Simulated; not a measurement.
# What other settings do to the phonons of YbSn (P4/mmm), part 2 of 2

Which inputs matter for the phonons of YbSn (P4/mmm), and which break the run?

DFT PBEsol, scalar-relativistic, plane waves, PAW.

So far, highest frequency on the path or at a solved wavevector (cm⁻¹): step 3 (phonons on a q mesh) 139.

## (4) Test: finite displacements in the unit cell alone

The change under test: finite displacements in the unit cell alone. Against the base run the input also has a cap on SCF iterations.

input.yaml reads:

```yaml
crystal:
  lattice:
    - [3.3869774034, 0.0, 0.0]
    - [0.0, 3.3869774034, 0.0]
    - [0.0, 0.0, 4.3800751451]
  atoms:
    - { symbol: Yb, position: [0.5, 0.5, 0.5] }
    - { symbol: Sn, position: [0.0, 0.0, 0.0] }
kpoints:
  mp_grid: { grid: [12, 12, 12] }
hamiltonian:
  xc: pbesol
scf:
  occupations: { method: methfessel_paxton, width: 0.2 }
  max_iter: 90
output:
  eigenvalues: true
phonons:
  method: fd
```

Launch:

```sh
dft run input.yaml --threads 4 --pin off --max-ram 14336MiB --backend cpu --events-out ev --progress --plain --runs-dir out
```

Numbers of over 12 decimals in the logs are rounded to 6 here.

The log of the run:

```text
Error: invalid value for `phonons.supercell`: required by the finite-displacement method on a deck with neither qmesh nor qpoints — the diagonal repeat sets the real-space truncation of the force constants; set supercell: [n1, n2, n3], or qmesh: [n1, n2, n3] to solve the wavevectors of that mesh each in its own smallest supercell, or method: dfpt for the supercell-free response
```

It took 0.03 s on 4 threads of Arm Neoverse V1, shared host; peak memory 0.031 GiB.

The program refused the input before any cycle.

The program's message: “Error: invalid value for `phonons.supercell`: required by the finite-displacement method on a deck with neither qmesh nor qpoints — the diagonal repeat sets the real-space truncation of the force cons …”

The fault put into the input: finite displacements without a supercell.

## (5) Test: response accuracy low

The change under test: response accuracy low. The key sets when the response loops end. Against the base run the input also has a 2×2×2 q mesh.

input.yaml, the sections that differ from step 4:

```yaml
scf:
  occupations: { method: methfessel_paxton, width: 0.2 }
phonons:
  method: dfpt
  qmesh: [2, 2, 2]
  temperatures: { t_max: 1000, t_step: 50 }
  qpath:
    path:
      - [[0.0, 0.0, 0.0], [0.0, 0.5, 0.0], [0.5, 0.5, 0.0], [0.0, 0.0, 0.0], [0.0, 0.0, 0.5], [0.0, 0.5, 0.5], [0.5, 0.5, 0.5], [0.0, 0.0, 0.5]]
      - [[0.0, 0.5, 0.0], [0.0, 0.5, 0.5]]
      - [[0.5, 0.5, 0.0], [0.5, 0.5, 0.5]]
    npoints: 10
  response_accuracy: low
# crystal, kpoints, hamiltonian, output: as in step 4
```

The log of the run:

```text
[...]
Crystal: 2 atoms, lattice volume = 50.247 Å³
Basis set: ecut = 420 eV, 1011 PW (Γ), exchange–correlation on 48×48×60 points (8 copies of the dense FFT grid, shifted against one another)
Bands: 23, of which v1, the nominal top of the filled ones, is band 19 counted from 1 (18 counted from 0)
Symmetry: 16 space group operations
k-points: 196 of 1728
[...]
SCF iter   1: F=—  HF=-19627.682781 eV  |F-HF|=—  |Δ(HF+E_count)|=         —  Δρ=2.05e-2  dr2=2.09e-1  ethr=3.10e-3  ⟨swp⟩=5.4  Hψ=18479  notcnv=0
[...]
SCF iter  15: F=-19627.641256 eV  HF=-19627.641256 eV  |F-HF|=0.00e0  |Δ(HF+E_count)|=  3.27e-11  S|Δr|=    0.00e0  Δρ=9.65e-8  dr2=2.94e-12  ethr=1.00e-12  ⟨swp⟩=6.2  Hψ=27698  notcnv=0
[...]
SCF 1 converged in 15 iterations: F = -19627.641256 eV  dr2 = 2.94e-12
[...]
SCF iter   7: F=-19627.641256 eV  HF=-19627.641256 eV  |F-HF|=0.00e0  |Δ(HF+E_count)|=  7.28e-12  S|Δr|=    0.00e0  Δρ=7.66e-8  dr2=2.75e-12  ethr=1.00e-12  ⟨swp⟩=2.3  Hψ=13707  notcnv=0
SCF 2 converged in 7 iterations: F = -19627.641256 eV  dr2 = 2.75e-12
[...]
SCF converged after 15 iterations
[...]
Free energy (F): -19627.641256 eV
[...]
Internal energy: -19627.760124 eV  (E = F + TS)
E sigma→0 (E₀):  -19627.670973 eV
Entropy (-TS):   0.118868 eV (59.434 meV/atom)
Fermi energy:    13.719344 eV
[...]
--- Band table (eV; the first three rows and the last of 196) ---
  k-point 0: bands = [... 15 lower, 13.4734, 13.4860, 13.4860, 13.8688, 14.3894, 17.4438, 17.4438, 18.8023]
  k-point 1: bands = [... 15 lower, 13.4740, 13.4891, 13.4891, 14.2527, 14.4045, 17.1835, 17.1835, 19.1495]
  k-point 2: bands = [... 15 lower, 13.4753, 13.4984, 13.4984, 14.4462, 14.9947, 16.7317, 16.7317, 19.8607]
  k-point 195: bands = [... 15 lower, 13.5002, 13.5127, 13.5127, 13.5406, 13.5562, 17.0336, 17.9406, 17.9406]
[...]
ASR residual: 5.221e-4 → 0.000e0 eV/Å²; symmetrization residual: 2.610e-4 eV/Å²
  ASR residual per site (eV/Å²): 1.00e-4 5.22e-4
  Γ frequencies (cm⁻¹): 0.00 0.00 0.00 101.12 101.12 133.29
--- Phonons (arbitrary-q DFPT): 6 irreducible q on the 2×2×2 mesh ---
[...]
interpolated dispersion: 93 rows × 6 modes
[...]
```

Elapsed: 4.4 min, on 4 threads; peak memory 1.4 GiB.

Numbers from this step:

```yaml
sum_rule_residual_before_enforcement: 5.22e-4 eV/Å²
lowest_frequency_on_the_path: -16.58 cm⁻¹
lowest_mode_on_the_q_mesh_acoustic_modes_at_gamma_apart: -16.58 cm⁻¹
```

Frequencies (cm⁻¹) solved at each irreducible wavevector; negative means imaginary. Frequencies by wavevector, by row:

```
q in reciprocal lattice units  star  mode 1  mode 2  mode 3  mode 4  mode 5  mode 6
                        0 0 0     1       0       0       0   101.1   101.1   133.3
                     0 0 -0.5     1    63.5    63.5    77.7    77.7    85.9   118.1
                     0 -0.5 0     2      57    70.7    82.9    97.4   101.2   110.9
                  0 -0.5 -0.5     2   -16.6      50      79    82.7   128.3   139.2
                  -0.5 -0.5 0     1    60.7    60.7    69.8   111.6   125.6   125.6
               -0.5 -0.5 -0.5     1    76.2    89.8    89.8      97      97   129.1
```

Patterns of degenerate modes are one choice out of their space. Modes at Γ, with each element's share of the kinetic energy:

```
mode  frequency (cm⁻¹)  symmetry  Yb %  Sn %
   1               0.0  acoustic    59    41
   2               0.0  acoustic    59    41
   3               0.0  acoustic    59    41
   4             101.1        Eu    41    59
   5             101.1        Eu    41    59
   6             133.3       A2u    41    59
```

With response accuracy low the modes at Γ move by less than 0.1 cm⁻¹.

## (6) Outcome

```
highest optical mode at the zone centre (no LO-TO term), base                  : 133 cm⁻¹
lowest optical zone-centre mode, base                                          : 101 cm⁻¹
highest optical mode at the zone centre (no LO-TO term), response accuracy low : 133 cm⁻¹
lowest optical zone-centre mode, response accuracy low                         : 101 cm⁻¹
```

With finite displacements in the unit cell alone the run was refused at the start: finite displacements without a supercell. With response accuracy low the modes at Γ move by less than 0.1 cm⁻¹. The base run itself has imaginary modes: it ran to its end, but the structure is not a minimum. With no gap, or one that is small against the smearing, the frequencies hang on the k mesh and the smearing, most of all near Kohn anomalies. The phonon runs are without spin polarisation, although Yb often carries a moment. The 4f shell is treated without a U, so valence and screening may be off. Spin-orbit coupling is left out, which can matter for the heavy elements here. These are harmonic frequencies at zero temperature: anharmonic shifts, linewidths and thermal expansion are left out.

[Logs are printed without paths, hosts, clocks, repeated set-up lines and the standing remarks that a program may print on its own settings, such as how far it seeks lower states.]

[Hosts, paths, dates, database ids (printed as entryN), source tags and the programs' standing remarks are cut or masked in the printed files.]
